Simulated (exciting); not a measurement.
**WN2: the N K edge from the Bethe–Salpeter equation**

Aim: the N K absorption edge of WN2 with the electron–hole interaction treated explicitly, and what each term of the kernel does.

Main program and level: exciting sodium; X-ray absorption, core-level Bethe-Salpeter equation, exchange and statically screened direct term, Tamm-Dancoff, all-electron LAPW+lo LDA.

## 1. Starting point

It takes space group P6_3/mmc (No. 194, hexagonal). Conventional cell: a = 2.923 Å, b = 2.923 Å, c = 7.761 Å, α = 90.00°, β = 90.00°, γ = 120.00°. Nearest to W lie 6 N at 2.09 Å. Nearest to N lie 1 N at 1.40 Å and 3 W at 2.09 Å. Farther neighbours and most contacts between anions are not listed.

As a file:

```cif
data_structure
_symmetry_space_group_name_H-M 'P6_3/mmc'
_symmetry_Int_Tables_number 194
_cell_length_a 2.9226
_cell_length_b 2.9226
_cell_length_c 7.7614
_cell_angle_alpha 90.000
_cell_angle_beta 90.000
_cell_angle_gamma 120.000
_cell_volume 57.41
loop_
_atom_site_label
_atom_site_type_symbol
_atom_site_symmetry_multiplicity
_atom_site_Wyckoff_symbol
_atom_site_fract_x
_atom_site_fract_y
_atom_site_fract_z
_atom_site_occupancy
W1 W 2 d 0.66667 0.33333 0.25000 1
N1 N 4 e 0.00000 0.00000 0.59041 1
```

Differences between curves are given as r.m.s. difference over r.m.s. height.

## 2. The self-consistent potential

The species files are the program's own, with muffin-tin radii set in the input.

File input.xml:

```
<input>
  <title>WN2</title>
  <structure speciespath="." autormt="false" epslat="1.0e-5">
    <crystal>
      <basevect>5.5228339973 0.0000000000 0.0000000000</basevect>
      <basevect>-2.7614169987 4.7829145426 0.0000000000</basevect>
      <basevect>0.0000000000 0.0000000000 14.6669134057</basevect>
    </crystal>
    <species speciesfile="W.xml" rmt="1.865">
      <atom coord="0.6666666667 0.3333333333 0.2500000000"/>
      <atom coord="0.3333333333 0.6666666667 0.7500000000"/>
    </species>
    <species speciesfile="N.xml" rmt="1.286">
      <atom coord="0.0000000000 0.0000000000 0.5904091000"/>
      <atom coord="0.0000000000 0.0000000000 0.4095909000"/>
      <atom coord="0.0000000000 0.0000000000 0.0904091000"/>
      <atom coord="0.0000000000 0.0000000000 0.9095909000"/>
    </species>
  </structure>
  <groundstate do="fromscratch" xctype="LDA_PW" ngridk="6 6 2" rgkmax="7" gmaxvr="15" nempty="8" swidth="0.001" maxscl="100" epsengy="1e-5"/>
</input>
```

Run with:

```console
$ OMP_NUM_THREADS=1 mpirun -n 4 exciting
```

Output:

```text
EXCITING SODIUM started
********************************************************************************
* Ground-state run starting from atomic densities                              *
********************************************************************************
+ Starting initialization                                                      +
 Lattice vectors (cartesian) :
      5.5228339973      0.0000000000      0.0000000000
     -2.7614169987      4.7829145426      0.0000000000
      0.0000000000      0.0000000000     14.6669134057
 Reciprocal lattice vectors (cartesian) :
      1.1376741199      0.6568364594     -0.0000000000
      0.0000000000      1.3136729187      0.0000000000
      0.0000000000     -0.0000000000      0.4283917913
 Unit cell volume                           :     387.4300822883
 Brillouin zone volume                      :       0.6402451043
 Species :    1 (W)
     parameters loaded from                 :    W.xml
     name                                   :    tungsten
     nuclear charge                         :     -74.00000000
     electronic charge                      :      74.00000000
     atomic mass                            :  335119.81910000
     muffin-tin radius                      :       1.86500000
     # of radial points in muffin-tin       :     600
     atomic positions (lattice) :
       1 :   0.00000000  0.00000000  0.00000000
       2 :   0.66666667  0.33333333  0.50000000
 Species :    2 (N)
     parameters loaded from                 :    N.xml
     name                                   :    nitrogen
     nuclear charge                         :      -7.00000000
     electronic charge                      :       7.00000000
     atomic mass                            :   25532.72506000
     muffin-tin radius                      :       1.28600000
     # of radial points in muffin-tin       :     250
     atomic positions (lattice) :
       1 :   0.33333333  0.66666667  0.34040910
       2 :   0.33333333  0.66666667  0.15959090
       3 :   0.33333333  0.66666667  0.84040910
       4 :   0.33333333  0.66666667  0.65959090
 Total number of atoms per unit cell        :       6
 Spin treatment                             :    spin-unpolarised
 Number of Bravais lattice symmetries       :      24
 Number of crystal symmetries               :      24
 k-point grid                               :       6    6    2
 Total number of k-points                   :      14
 k-point set is reduced with crystal symmetries
 R^MT_min * |G+k|_max (rgkmax)              :       7.00000000
 Species with R^MT_min                      :       2 (N)
 Maximum |G+k| for APW functions            :       5.44323484
 Maximum |G| for potential and density      :      15.00000000
 G-vector grid sizes                        :      27    27    72
 Total number of G-vectors                  :   22109
 Maximum angular momentum used for
     APW functions                          :       8
     computing H and O matrix elements      :       8
     potential and density                  :       8
     inner part of muffin-tin               :       2
 Total nuclear charge                       :    -176.00000000
 Total electronic charge                    :     176.00000000
 Total core charge                          :     100.00000000
 Total valence charge                       :      76.00000000
 Number of empty states                     :       8
 Total number of valence states             :      47
 Maximum Hamiltonian size                   :    1138
 Maximum number of plane-waves              :    1068
 Total number of local-orbitals             :      70
 Exchange-correlation type                  :       3
     Perdew-Wang, Phys. Rev. B 45, 13244 (1992)
 Smearing scheme                            :    Gaussian
 Smearing width                             :       0.00100000
 Using multisecant Broyden potential mixing
+ Ending initialization                                                        +
********************************************************************************
* Groundstate module started                                                   *
********************************************************************************
 Output level for this task is set to normal
+ Self-consistent loop started                                                 +
 Density and potential initialised from atomic data
+ SCF iteration number :    1                                                  +
 Total energy                               :    -32485.94054063
 _______________________________________________________________
 Fermi energy                               :         0.54912656
 Kinetic energy                             :     36646.88488213
 Coulomb energy                             :    -68475.18537833
 Exchange energy                            :      -640.37419079
 Correlation energy                         :       -17.26585364
 DOS at Fermi energy (states/Ha/cell)       :         0.00000000
 Electron charges :
     core                                   :       100.00000000
     core leakage                           :         0.00055843
     valence                                :        76.00000000
     interstitial                           :        16.88992965
     charge in muffin-tin spheres :
                  atom     1     W          :        69.09085182
                  atom     2     W          :        69.09085182
                  atom     3     N          :         5.23209168
                  atom     4     N          :         5.23209168
                  atom     5     N          :         5.23209168
                  atom     6     N          :         5.23209168
     total charge in muffin-tins            :       159.11007035
     total charge                           :       176.00000000
 Estimated fundamental gap                  :         0.06907452
        valence-band maximum at   14      0.3333  0.3333  0.5000
     conduction-band minimum at    1      0.0000  0.0000  0.0000
[... further iterations ...]
| Convergence targets achieved. Performing final SCF iteration                 +
 Total energy                               :    -32531.15104319
 _______________________________________________________________
 Fermi energy                               :         0.56400782
 Kinetic energy                             :     36613.05995635
 Coulomb energy                             :    -68486.39652850
 Exchange energy                            :      -640.55360342
 Correlation energy                         :       -17.26086763
 DOS at Fermi energy (states/Ha/cell)       :         0.00000000
 Electron charges :
     core                                   :       100.00000000
     core leakage                           :         0.00054950
     valence                                :        76.00000000
     interstitial                           :        17.30693325
     charge in muffin-tin spheres :
                  atom     1     W          :        69.55726572
                  atom     2     W          :        69.55726572
                  atom     3     N          :         4.89463383
                  atom     4     N          :         4.89463383
                  atom     5     N          :         4.89463383
                  atom     6     N          :         4.89463383
     total charge in muffin-tins            :       158.69306675
     total charge                           :       176.00000000
 Estimated fundamental gap                  :         0.05575597
        valence-band maximum at   14      0.3333  0.3333  0.5000
     conduction-band minimum at    1      0.0000  0.0000  0.0000
+ Self-consistent loop stopped                                                 +
 STATE.OUT is written
********************************************************************************
* Groundstate module stopped                                                   *
********************************************************************************
 Total time spent (seconds)                 :       178.19
| EXCITING SODIUM stopped                                                      =
```

The job ended after 3 min (4 MPI ranks of Arm Neoverse V1, shared host).

The mesh shows a gap of 1.52 eV. Core levels (Dirac, from the valence top):

| atom | level | energy (eV) |
| --- | --- | --- |
| W | 3s1/2 | -2749.7 |
| W | 3p1/2 | -2517.8 |
| W | 3p3/2 | -2225.6 |
| W | 3d3/2 | -1834.0 |
| W | 3d5/2 | -1770.4 |
| W | 4s1/2 | -562.9 |
| W | 4p1/2 | -466.7 |
| W | 4p3/2 | -398.8 |
| W | 4d3/2 | -240.6 |
| W | 4d5/2 | -228.1 |
| N | 1s1/2 | -374.7 |

## 3. A richer basis for the empty states

Each species file gets more local orbitals, built from u and its energy derivative at 0.15 Ha and u at 0.9 Ha.

input.xml is that of step 2.

File SPECIES.xml, added lines:

```
<lo l="L">  <!-- L = 0, 1, 2, and 3 from Cs on -->
  <wf matchingOrder="0" trialEnergy="0.1500" searchE="false"/>
  <wf matchingOrder="1" trialEnergy="0.1500" searchE="false"/>
  <wf matchingOrder="0" trialEnergy="0.9000" searchE="false"/>
</lo>
```

Run with:

```console
$ OMP_NUM_THREADS=1 mpirun -n 4 exciting
```

Output:

```text
EXCITING SODIUM started
********************************************************************************
* Ground-state run starting from atomic densities                              *
********************************************************************************
+ Starting initialization                                                      +
[... lattice and species ...]
 Spin treatment                             :    spin-unpolarised
 Number of Bravais lattice symmetries       :      24
[...]
valence-band maximum at   14      0.3333  0.3333  0.5000
     conduction-band minimum at    1      0.0000  0.0000  0.0000
+ Self-consistent loop stopped                                                 +
 STATE.OUT is written
********************************************************************************
* Groundstate module stopped                                                   *
********************************************************************************
 Total time spent (seconds)                 :       317.65
| EXCITING SODIUM stopped                                                      =
[key lines of the parts left out:]
Total energy                               :    -32531.15130773
Fermi energy                               :         0.56407859
```

Elapsed: 5.3 min, on 4 MPI ranks.

Against the first ground state the total energy moves by -1 meV an atom and the gap by 0.00 eV.

(Continued in part 2 of 3.)

[Banner, clock and machine lines of the logs are left out without a mark of their own.]

[Logs are printed without paths, hosts, clocks, repeated set-up lines and the standing remarks that a program may print on its own settings, such as how far it seeks lower states.]

[Hosts, paths, dates, database ids (printed as entryN), source tags and the programs' standing remarks are cut or masked in the printed files.]
